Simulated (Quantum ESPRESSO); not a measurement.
# AlP (F-43m): phonons by level of theory, part 3 of 4

How much do the vibrations of AlP (F-43m) move from one level of theory to another?

Quantum ESPRESSO 7.5; DFT LDA, scalar-relativistic, plane waves, PseudoDojo norm-conserving pseudopotentials.

So far, highest optical zone-centre mode (no LO-TO term) (cm⁻¹): step 6 (zone-centre analysis) 441.

The database entry behind the starting cell differs from later determinations by our own check (0.1 to 0.3 % short, probably kX units), so it need not match the best structure at ambient conditions.

## (9) Self-consistent run for the response, PBE, PseudoDojo NC

Level of this step: DFT PBE, scalar-relativistic, plane waves, PseudoDojo norm-conserving pseudopotentials (Quantum ESPRESSO).

File scf.in:

```
&CONTROL
  calculation = 'scf'
  prefix      = 'x'
  outdir      = './tmp'
  pseudo_dir  = './pseudo'
  tprnfor     = .true.
  tstress     = .true.
/
&SYSTEM
  ibrav       = 0
  nat         = 2
  ntyp        = 2
  ecutwfc     = 44.0
  occupations = 'fixed'
  nbnd        = 6
/
&ELECTRONS
  conv_thr         = 1.0d-12
  mixing_beta      = 0.7
  electron_maxstep = 100
/
ATOMIC_SPECIES
 Al     26.9815  Al.upf
 P      30.9738  P.upf
CELL_PARAMETERS angstrom
     0.000000000    2.753201468    2.753201468
     2.753201468    0.000000000    2.753201468
     2.753201468    2.753201468    0.000000000
ATOMIC_POSITIONS crystal
 Al     0.000000000   0.000000000   0.000000000
 P      0.250000000   0.250000000   0.250000000
K_POINTS automatic
 8 8 8 0 0 0
```

On the command line:

```
> OMP_NUM_THREADS=1 mpirun -n 4 pw.x -nk 4 -in scf.in > scf.out
```

What it wrote:

```text
[banners, grids, parts of the stress and lines that vanish by symmetry left out]
[banner, memory and clock lines left out]
Program PWSCF v.7.5

[...]
kinetic-energy cutoff     =      44.0000  Ry
     charge density cutoff     =     176.0000  Ry
     scf convergence threshold =      1.0E-12
[...]
Exchange-correlation= PBE
                           (   1   4   3   4   0   0   0)
[...]
24 Sym. Ops. (no inversion) found
[...]
number of k points=    29
[...]
End of self-consistent calculation
[...]
highest occupied, lowest unoccupied level (ev):     4.7915    6.4165
!    total energy              =     -18.57755176 Ry
[...]
convergence has been achieved in  13 iterations
[...]
atom    1 type  1   force =     0.00000000    0.00000000    0.00000000
     atom    2 type  2   force =     0.00000000    0.00000000    0.00000000
     Total force =     0.000000     Total SCF correction =     0.000000
[...]
total   stress  (Ry/bohr**3)                   (kbar)     P=        0.05
[...]
XML data file, charge density, pseudopotentials, collected wavefunctions
```

Wall time 2.2 s (4 MPI ranks of Arm Neoverse V1, shared host).

Numbers from this step:

```yaml
pressure: 0.005 GPa
```

## (10) Linear response at Γ, PBE, PseudoDojo NC

It starts from a fresh copy of the ground state of step 9.

File ph.in:

```
phonons
&INPUTPH
  prefix = 'x'
  outdir = './tmp'
  fildyn = 'g.dyn'
  tr2_ph = 1.0d-18
  epsil  = .true.
/
0.000000000000 0.000000000000 0.000000000000
```

On the command line:

```
> OMP_NUM_THREADS=1 mpirun -n 4 ph.x -nk 4 -in ph.in > ph.out
```

What it wrote:

```text
[banners, grids, parts of the stress and lines that vanish by symmetry left out]
[banner, memory and clock lines left out]
Program PHONON v.7.5

[...]
Exchange-correlation= PBE
                           (   1   4   3   4   0   0   0)
[...]
kinetic-energy cut-off    =      44.0000  Ry
     charge density cut-off    =     176.0000  Ry
     convergence threshold     =      1.0E-18
[...]
Exchange-correlation= PBE
                           (   1   4   3   4   0   0   0)
[...]
q = (   0.0000000   0.0000000   0.0000000 )
     25 Sym.Ops. (with q -> -q+G )
     G cutoff =  241.3552  (  11017 G-vectors)     FFT grid: ( 32, 32, 32)
     number of k points=    29
[...]
Mode symmetry, T_d (-43m)  point group:
[...]
Dielectric constant
[...]
End of electric fields calculation
          Dielectric constant in cartesian axis
          (       8.330953275      -0.000000000       0.000000000 )
[...]
Ey  (        0.00000        2.21827        0.00000 )
      Ez  (       -0.00000       -0.00000        2.21827 )
           atom    2  P     Mean Z*:       -2.26162
      Ex  (       -2.26162       -0.00000       -0.00000 )
      Ey  (       -0.00000       -2.26162        0.00000 )
      Ez  (        0.00000        0.00000       -2.26162 )
          Effective charges Sum: Mean:       -0.04335
[...]
Effective charges (d Force / dE) in cartesian axis with asr applied:
           atom    1  Al    Mean Z*:        2.23995
[...]
atom    2  P     Mean Z*:       -2.23995
[...]
q = (    0.000000000   0.000000000   0.000000000 )
[...]
freq (    1) =       0.081205 [THz] =       2.708704 [cm-1]
     freq (    2) =       0.081205 [THz] =       2.708704 [cm-1]
     freq (    3) =       0.081205 [THz] =       2.708704 [cm-1]
     freq (    4) =      12.842334 [THz] =     428.374158 [cm-1]
     freq (    5) =      12.842334 [THz] =     428.374158 [cm-1]
     freq (    6) =      12.842334 [THz] =     428.374158 [cm-1]
[...]
Mode symmetry, T_d (-43m)  point group:
     freq (   1-   3) =          2.7  [cm-1]   --> T_2  G_15 P_4   I+R
     freq (   4-   6) =        428.4  [cm-1]   --> T_2  G_15 P_4   I+R
```

Wall time 16 s (4 MPI ranks).

Numbers from this step:

```yaml
miss_of_the_charge_sum_rule: 0.04335 e
largest_acoustic_frequency_at_the_zone_centre_before_the_sum_rule: 2.71 cm⁻¹
highest_optical_zone_centre_mode_no_lo_to_term: 428.4 cm⁻¹
lowest_optical_zone_centre_mode: 428.4 cm⁻¹
mean_high_frequency_dielectric_constant: 8.331
largest_born_charge_in_size_third_of_the_trace: 2.262 e
```

Born charge (rows field, columns displacement), before the sum rule (e), principal values of the symmetric part by kind of site:

| atom | atoms with these values | low | middle | high | mean |
| --- | --- | --- | --- | --- | --- |
| Al1 | 1 | 2.22 | 2.22 | 2.22 | 2.22 |
| P2 | 1 | -2.26 | -2.26 | -2.26 | -2.26 |

In full for Al1:

```
2.22 0.00 0.00
0.00 2.22 0.00
0.00 0.00 2.22
```

The acoustic modes at Γ come out as far as 2.7 cm⁻¹ from zero, where they should vanish, a small numerical error; the Born charges miss their sum rule by 0.043 e, which is fair.

## (11) Modes with the sum rule, PBE, PseudoDojo NC

File dynmat.in:

```
&INPUT
  fildyn = 'g.dyn'
  asr    = 'simple'
  fileig = 'dynmat.eig'
  lperm  = .true.
/
```

On the command line:

```
> dynmat.x -in dynmat.in > dynmat.out
```

What it wrote:

```text
[banners, grids, parts of the stress and lines that vanish by symmetry left out]
[banner, memory and clock lines left out]
Program DYNMAT v.7.5

     Reading Dynamical Matrix from file g.dyn
     ...Force constants read
     ...epsilon and Z* read
     A direction for q was not specified:TO-LO splitting will be absent

     Polarizability (A^3 units)
     multiply by 0.290389 for Clausius-Mossotti correction
        24.349753   -0.000000    0.000000
        -0.000000   24.349753   -0.000000
[...]
IR activities are in (D/A)^2/amu units

# mode   [cm-1]    [THz]      IR
    1     -0.00   -0.0000    0.0000
    2     -0.00   -0.0000    0.0000
    3      0.00    0.0000    0.0000
    4    428.37   12.8421    8.0274
    5    428.37   12.8421    8.0274
    6    428.37   12.8421    8.0274

Electronic dielectric permittivity tensor (relative, adimensional)
[...]
... with zone-center polar mode contributions
[...]
0.000000   10.566350    0.000000
         0.000000    0.000000   10.566350
```

It took 0.44 s on 1 thread.

This step gave:

```yaml
mean_static_dielectric_constant: 10.57
```

Unit eigenvectors of the mass-weighted matrix after the sum rule; no LO-TO term. Modes at Γ, with each element's share of the kinetic energy:

| mode | frequency (cm⁻¹) | symmetry | Al % | P % |
| --- | --- | --- | --- | --- |
| 1 | 0.0 | acoustic | 47 | 53 |
| 2 | 0.0 | acoustic | 47 | 53 |
| 3 | 0.0 | acoustic | 47 | 53 |
| 4 | 428.4 | T2 | 53 | 47 |
| 5 | 428.4 | T2 | 53 | 47 |
| 6 | 428.4 | T2 | 53 | 47 |

With PBE and PseudoDojo NC the highest optical mode lies at 428 cm⁻¹, -2.9 % from the first level, in a cell 4.5 % larger.

## (12) Check by a frozen phonon, PBE, PseudoDojo NC

The atoms are moved along one mode, by 0.015 Å at most in any Cartesian component, and the restoring forces give its frequency without the response code: a check of the response kernel of this functional.

File frozen.in:

```
&CONTROL
  calculation = 'scf'
  prefix      = 'x'
  outdir      = './tmp'
  pseudo_dir  = './pseudo'
  tprnfor     = .true.
/
&SYSTEM
  ibrav       = 0
  nat         = 2
  ntyp        = 2
  ecutwfc     = 44.0
  occupations = 'fixed'
  nbnd        = 6
/
&ELECTRONS
  conv_thr         = 1.0d-11
  mixing_beta      = 0.7
  electron_maxstep = 100
/
ATOMIC_SPECIES
 Al     26.9815  Al.upf
 P      30.9738  P.upf
CELL_PARAMETERS angstrom
     0.000000000    2.753201468    2.753201468
     2.753201468    0.000000000    2.753201468
     2.753201468    2.753201468    0.000000000
ATOMIC_POSITIONS crystal
 Al     0.002724101   0.002724101  -0.002724101
 P      0.247627219   0.247627219   0.252372781
K_POINTS automatic
 8 8 8 0 0 0
```

On the command line:

```
> OMP_NUM_THREADS=1 mpirun -n 4 pw.x -nk 4 -in frozen.in > frozen.out
```

What it wrote:

```text
[banners, grids, parts of the stress and lines that vanish by symmetry left out]
[banner, memory and clock lines left out]
Program PWSCF v.7.5

     Message from routine setup:
     using ibrav=0 with symmetry is DISCOURAGED, use correct ibrav instead

     G-vector sticks info

     bravais-lattice index     =            0
     lattice parameter (alat)  =       7.3579  a.u.
     unit-cell volume          =     281.6700 (a.u.)^3
     number of atoms/cell      =            2
     number of atomic types    =            2
     number of electrons       =         8.00
     number of Kohn-Sham states=            6
     kinetic-energy cutoff     =      44.0000  Ry
     charge density cutoff     =     176.0000  Ry
     scf convergence threshold =      1.0E-11
     mixing beta               =       0.7000
     number of iterations used =            8  plain     mixing
     Exchange-correlation= PBE
                           (   1   4   3   4   0   0   0)

     celldm(1)=   7.357866  celldm(2)=   0.000000  celldm(3)=   0.000000
     celldm(4)=   0.000000  celldm(5)=   0.000000  celldm(6)=   0.000000

     crystal axes: (cart. coord. in units of alat)
               a(1) = (   0.000000   0.707107   0.707107 )
               a(2) = (   0.707107   0.000000   0.707107 )
               a(3) = (   0.707107   0.707107   0.000000 )

     reciprocal axes: (cart. coord. in units 2 pi/alat)
               b(1) = ( -0.707107  0.707107  0.707107 )
               b(2) = (  0.707107 -0.707107  0.707107 )
               b(3) = (  0.707107  0.707107 -0.707107 )

     PseudoPot. # 1 for Al read from file:
     ./pseudo/Al.upf
     Pseudo is Norm-conserving + core correction, Zval =  3.0
     Using radial grid of 1876 points,  6 beta functions with:
                l(1) =   0
                l(2) =   0
                l(3) =   1
                l(4) =   1
                l(5) =   2
                l(6) =   2

     PseudoPot. # 2 for P  read from file:
     ./pseudo/P.upf
     Pseudo is Norm-conserving + core correction, Zval =  5.0
     Using radial grid of 1298 points,  6 beta functions with:
                l(1) =   0
                l(2) =   0
                l(3) =   1
                l(4) =   1
                l(5) =   2
                l(6) =   2

     atomic species   valence    mass     pseudopotential
     Al                3.00    26.98150     Al( 1.00)
     P                 5.00    30.97380     P ( 1.00)

      4 Sym. Ops. (no inversion) found

   Cartesian axes

     site n.     atom                  positions (alat units)
         1        Al     tau(   1) = (  -0.0000000  -0.0000000   0.0038525  )
         2        P      tau(   2) = (   0.3535534   0.3535534   0.3501978  )

     number of k points=    95
                       cart. coord. in units 2pi/alat
        k(    1) = (   0.0000000   0.0000000   0.0000000), wk =   0.0039062
        k(    2) = (   0.0883883   0.0883883  -0.0883883), wk =   0.0156250
        k(    3) = (   0.1767767   0.1767767  -0.1767767), wk =   0.0156250
        [... further k-points left out ...]

     Dense  grid:    11017 G-vectors     FFT dimensions: (  32,  32,  32)

     Initial potential from superposition of free atoms

     starting charge       7.9974, renormalised to       8.0000
     Starting wfcs are    8 randomized atomic wfcs

     per-process dynamical memory:    14.3 Mb

     Self-consistent Calculation

     iteration #  1     ecut=    44.00 Ry     beta= 0.70
     Davidson diagonalization with overlap
     ethr =  1.00E-02,  avg # of iterations =  3.9

     total energy              =     -18.55409250 Ry
     estimated scf accuracy    <       0.09033415 Ry

     iteration #  2     ecut=    44.00 Ry     beta= 0.70
     Davidson diagonalization with overlap
     ethr =  1.13E-03,  avg # of iterations =  2.0

     total energy              =     -18.57543175 Ry
     estimated scf accuracy    <       0.01221531 Ry

     iteration #  3     ecut=    44.00 Ry     beta= 0.70
     Davidson diagonalization with overlap
     ethr =  1.53E-04,  avg # of iterations =  3.8

     total energy              =     -18.57711449 Ry
     estimated scf accuracy    <       0.00058918 Ry

     iteration #  4     ecut=    44.00 Ry     beta= 0.70
     Davidson diagonalization with overlap
     c_bands:  1 eigenvalues not converged
     c_bands:  1 eigenvalues not converged
     ethr =  7.36E-06,  avg # of iterations =  5.8

     total energy              =     -18.57724260 Ry
     estimated scf accuracy    <       0.00012459 Ry

     iteration #  5     ecut=    44.00 Ry     beta= 0.70
     Davidson diagonalization with overlap
     ethr =  1.56E-06,  avg # of iterations =  3.5

     total energy              =     -18.57726928 Ry
     estimated scf accuracy    <       0.00000038 Ry

     iteration #  6     ecut=    44.00 Ry     beta= 0.70
     Davidson diagonalization with overlap
     ethr =  4.70E-09,  avg # of iterations =  5.6

     total energy              =     -18.57726968 Ry
     estimated scf accuracy    <       0.00000239 Ry

     iteration #  7     ecut=    44.00 Ry     beta= 0.70
     Davidson diagonalization with overlap
     ethr =  4.70E-09,  avg # of iterations =  2.7

     total energy              =     -18.57727017 Ry
     estimated scf accuracy    <       0.00000001 Ry

     iteration #  8     ecut=    44.00 Ry     beta= 0.70
     Davidson diagonalization with overlap
     ethr =  1.26E-10,  avg # of iterations =  2.7

     total energy              =     -18.57727018 Ry
     estimated scf accuracy    <          1.0E-09 Ry

     iteration #  9     ecut=    44.00 Ry     beta= 0.70
     Davidson diagonalization with overlap
     ethr =  1.31E-11,  avg # of iterations =  2.2

     total energy              =     -18.57727018 Ry
     estimated scf accuracy    <          1.9E-11 Ry

     iteration # 10     ecut=    44.00 Ry     beta= 0.70
     Davidson diagonalization with overlap
     ethr =  2.36E-13,  avg # of iterations =  4.6

     total energy              =     -18.57727018 Ry
     estimated scf accuracy    <          5.1E-11 Ry

     iteration # 11     ecut=    44.00 Ry     beta= 0.70
     Davidson diagonalization with overlap
     ethr =  2.36E-13,  avg # of iterations =  2.2

     End of self-consistent calculation

          k = 0.0000 0.0000 0.0000 (  1411 PWs)   bands (ev):

    -6.5736   4.7138   4.7925   4.8667   7.8610   9.2884

          k = 0.0884 0.0884-0.0884 (  1399 PWs)   bands (ev):

    -6.4058   3.5327   4.6209   4.7187   8.3480   9.5639

     [... levels at further k-points left out ...]

     highest occupied, lowest unoccupied level (ev):     4.8667    6.4130

!    total energy              =     -18.57727018 Ry
     estimated scf accuracy    <          4.3E-13 Ry

     The total energy is the sum of the following terms:
     one-electron contribution =       3.11203064 Ry
     hartree contribution      =       1.87909798 Ry
     xc contribution           =      -6.27607776 Ry
     ewald contribution        =     -17.29232103 Ry

     convergence has been achieved in  11 iterations

     Forces acting on atoms (cartesian axes, Ry/au):

     atom    1 type  1   force =     0.00000000   -0.00000000   -0.01061504
     atom    2 type  2   force =    -0.00000000    0.00000000    0.01061504

     Total force =     0.015012     Total SCF correction =     0.000000

     XML data file, charge density, pseudopotentials, collected wavefunctions
```

Elapsed: 4.2 s, on 4 MPI ranks.

Read from the output:

- gap on the k-mesh: 1.546 eV
- frequency from the forces: 428.2 cm⁻¹
- frequency from linear response: 428.4 cm⁻¹

The forces give 428.2 cm⁻¹ against 428.4 cm⁻¹ from linear response after the sum rule.

## (13) The LO-TO splitting (0 0 1)

File dynmat.in:

```
&INPUT
  fildyn = 'g.dyn'
  asr    = 'simple'
  fileig = 'dynmat.eig'
  q(1)   = 0.0
  q(2)   = 0.0
  q(3)   = 1.0
/
```

On the command line:

```
> dynmat.x -in dynmat.in > dynmat.out
```

What it wrote:

```text
[banner, memory and clock lines left out]
Program DYNMAT v.7.5

     Reading Dynamical Matrix from file g.dyn
     ...Force constants read
     ...epsilon and Z* read

     Polarizability (A^3 units)
     multiply by 0.290389 for Clausius-Mossotti correction
        24.349753   -0.000000    0.000000
        -0.000000   24.349753   -0.000000
         0.000000   -0.000000   24.349753

     IR activities are in (D/A)^2/amu units

# mode   [cm-1]    [THz]      IR
    1     -0.00   -0.0000    0.0000
    2     -0.00   -0.0000    0.0000
    3      0.00    0.0000    0.0000
    4    428.37   12.8421    8.0274
    5    428.37   12.8421    8.0274
    6    482.43   14.4628    8.0274
```

Elapsed: 0.45 s, on 1 thread.

Read from the output:

```
highest mode moved by the LO-TO term : 482.4 cm⁻¹
```

Zone-centre frequencies as printed; negative means imaginary. Modes:

| mode | frequency (cm⁻¹) |
| --- | --- |
| 1 | 0 |
| 2 | 0 |
| 3 | 0 |
| 4 | 428.4 |
| 5 | 428.4 |
| 6 | 482.4 |

The field moves one mode, from 428 to 482 cm⁻¹; the others stay.

## (14) Relaxation, LDA, GBRV ultrasoft

The potential files change with the level, under the same file names as before.

This step: DFT LDA, scalar-relativistic, plane waves, GBRV ultrasoft pseudopotentials (Quantum ESPRESSO 7.5).

File relax.in:

```
&CONTROL
  calculation   = 'vc-relax'
  prefix        = 'x'
  outdir        = './tmp'
  pseudo_dir    = './pseudo'
  tprnfor       = .true.
  tstress       = .true.
  forc_conv_thr = 2.0d-05
  etot_conv_thr = 1.0d-07
  nstep         = 40
/
&SYSTEM
  ibrav       = 0
  nat         = 2
  ntyp        = 2
  ecutwfc     = 48
  ecutrho     = 288.0
  occupations = 'fixed'
  nbnd        = 6
/
&ELECTRONS
  conv_thr         = 1.0d-11
  mixing_beta      = 0.7
  electron_maxstep = 100
/
&IONS
/
&CELL
  press_conv_thr = 0.2
/
ATOMIC_SPECIES
 Al     26.9815  Al.upf
 P      30.9738  P.upf
CELL_PARAMETERS angstrom
     0.000000000    2.713277529    2.713277529
     2.713277529    0.000000000    2.713277529
     2.713277529    2.713277529    0.000000000
ATOMIC_POSITIONS crystal
 Al     0.000000000   0.000000000   0.000000000
 P      0.250000000   0.250000000   0.250000000
K_POINTS automatic
 8 8 8 0 0 0
```

On the command line:

```
> OMP_NUM_THREADS=1 mpirun -n 4 pw.x -nk 4 -in relax.in > relax.out
```

What it wrote:

```text
[banners, grids, parts of the stress and lines that vanish by symmetry left out]
[banner, memory and clock lines left out]
Program PWSCF v.7.5

[...]
kinetic-energy cutoff     =      48.0000  Ry
     charge density cutoff     =     288.0000  Ry
     scf convergence threshold =      1.0E-11
[...]
energy convergence thresh.=      1.0E-07
     force convergence thresh. =      2.0E-05
     press convergence thresh. =      2.0E-01
     Exchange-correlation=  SLA  PZ   NOGX NOGC
                           (   1   1   0   0   0   0   0)
[...]
24 Sym. Ops. (no inversion) found
[...]
number of k points=    29
[...]
End of self-consistent calculation
[...]
highest occupied, lowest unoccupied level (ev):     5.0073    6.4157
!    total energy              =     -22.29334926 Ry
[...]
convergence has been achieved in  10 iterations
[...]
kinetic-energy cutoff     =      48.0000  Ry
     charge density cutoff     =     288.0000  Ry
     scf convergence threshold =      1.0E-13
[...]
press convergence thresh. =      2.0E-01
     Exchange-correlation=  SLA  PZ   NOGX NOGC
                           (   1   1   0   0   0   0   0)
[...]
24 Sym. Ops. (no inversion) found
[...]
number of k points=    29
[...]
End of self-consistent calculation
[...]
highest occupied, lowest unoccupied level (ev):     4.9749    6.3898
!    total energy              =     -22.29335857 Ry
[...]
convergence has been achieved in  10 iterations
[...]
atom    1 type  1   force =     0.00000000    0.00000000   -0.00000000
     atom    2 type  2   force =    -0.00000000   -0.00000000    0.00000000
     Total force =     0.000000     Total SCF correction =     0.000000
[...]
total   stress  (Ry/bohr**3)                   (kbar)     P=        0.00
[...]
XML data file, charge density, pseudopotentials, collected wavefunctions
```

The job ended after 8.6 s (4 MPI ranks; 34 s of CPU time).

Step by step:

| step | energy less that of the first step (eV) | largest force (eV/Å) | pressure (GPa) | volume (Å³) |
| --- | --- | --- | --- | --- |
| 1 | 0.0000 | 0.0000 | 0.30 | 39.95 |
| 2 | -0.0001 | 0.0000 | 0.16 | 40.01 |
| 3 | -0.0001 | 0.0000 | 0.01 | 40.08 |
| 4 | -0.0001 | 0.0000 | 0.00 | 40.08 |
| 5 | -0.0001 | 0.0000 | 0.00 | 40.08 |

| conventional cell, symmetrised | before | after | change |
| --- | --- | --- | --- |
| a (Å) | 5.427 | 5.433 | +0.1 % |
| b (Å) | 5.427 | 5.433 | +0.1 % |
| c (Å) | 5.427 | 5.433 | +0.1 % |
| volume (Å³/atom) | 19.97 | 20.04 | +0.3 % |

Final coordinates:

```xyz
2
Lattice="0.0000 2.7163 2.7163 2.7163 0.0000 2.7163 2.7163 2.7163 0.0000" Properties=species:S:1:pos:R:3 pbc="T T T"
Al    0.0000    0.0000    0.0000
P     1.3581    1.3581    1.3581
```

This step gave:

```
volume per atom   : 20.04 Å³
pressure          : 0 GPa
gap on the k-mesh : 1.415 eV
```

The volume changes by +0.3 % from the cell with which this run began.

(Continued in part 4 of 4.)

[Host names and launcher messages were left out of these logs when they were recorded.]

[Logs are printed without paths, hosts, clocks, repeated set-up lines and the standing remarks that a program may print on its own settings, such as how far it seeks lower states.]

[Hosts, paths, dates, database ids (printed as entryN), source tags and the programs' standing remarks are cut or masked in the printed files.]
